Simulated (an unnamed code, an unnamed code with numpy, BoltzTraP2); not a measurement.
## WN2: Seebeck coefficient, 300 K against p-type doping, fitted and tested on a withheld row

System: WN2, 1 W and 2 N in the cell, space group P-6m2. Cell as run: a = 2.878, b = 2.878, c = 3.867 Å, angles 90.0, 90.0, 120.0°, 3 atoms. From the study “Carriers in WN2”.

Method: DFT LDA, scalar-relativistic, plane waves, PAW (unnamed code). Settings shared by all rows: cutoff 420 eV. The order of the valleys is fragile: by their volume potentials in LDA the Γ valley drops below the k = (0.27, 0.27, -0.5) valley at a volume change of about -1.1 %. Semilocal functionals usually give gaps that are too small, and light masses that are too light along with them. Spin–orbit coupling is left out, which can shift and split bands of the heavier elements.

Boltzmann transport in rigid bands with a constant relaxation time, without phonon drag. Mean of the diagonal.

The table, with one value held back:

```
p-type doping (cm⁻³)  Seebeck coefficient, 300 K (μV/K)
            1.000e17                              641.5
            1.000e18                              443.6
            3.000e18                                  ?
            1.000e19                              250.1
            3.000e19                              165.3
            1.000e20                               89.7
            3.000e20                               45.6
            1.000e21                               21.7
```

**Question.** Fit the rows given and predict the Seebeck coefficient, 300 K at p-type doping = 3.000e18 cm⁻³.

**Law.** For a non-degenerate semiconductor the Seebeck coefficient moves by (k/e) ln 10 = 198 μV/K for each decade of carriers, a straight line in log10 n. Only rows with |S| over 200 μV/K (a picked bound, near the onset of degeneracy) and past any maximum of |S| are used. In symbols, S = c0 + c1 log10 n, with Seebeck coefficient, 300 K in μV/K.

**Fit.** Least squares on 3 rows: the means are 18 for log10 n and 445.067 for the value; the sums about the means are Sxx = 2 and Sxy = -391.4. So c1 = Sxy/Sxx = -195.7 and c0 = 445.067 − c1 × 18 = 3967.67.

```
p-type doping (cm⁻³)  log10 n  computed     fit  computed − fit
            1.000e17       17     641.5  640.77            0.73
            1.000e18       18     443.6  445.07           -1.47
            1.000e19       19     250.1  249.37            0.73
```

The slope is -196 μV/K a decade, 99 % of the non-degenerate 198.

**Prediction.** At p-type doping = 3.000e18 cm⁻³, log10 n = 18.477, so the law predicts 351.72 μV/K. The computed value is 350.0 μV/K, 1.72 below the prediction (0.5 % of it). The row lies between fitted rows, so this is an interpolation.

Wall times in the study that this comes from, which may hold more runs than are used here (unnamed code, LDA, WN2, 3 atoms, cutoff 420 eV), all on 2 threads of Arm Neoverse V2, shared host:

| run | k-mesh | dense mesh | runs | wall time |
| --- | --- | --- | --- | --- |
| SCF | 9×9×6 | – | 1 | 1.2 s |
| cell relaxation | 9×9×6 | – | 1 | 6.7 s |
| cell relaxation | 12×12×8 | – | 2 | 9.3 to 16 s each |
| SCF, dense-mesh levels and bands, from a saved state | 12×12×8 | 24×24×14 | 1 | 11 s |
| SCF and states at listed k-points, from a saved state | 12×12×8 | – | 3 | 2.8 to 6.3 s each |

[Launcher and loader lines and one remark on files are left out of these logs.]

[Logs are printed without paths, hosts, clocks, repeated set-up lines and the standing remarks that a program may print on its own settings, such as how far it seeks lower states.]

[Hosts, paths, dates, database ids (printed as entryN), source tags and the programs' standing remarks are cut or masked in the printed files.]
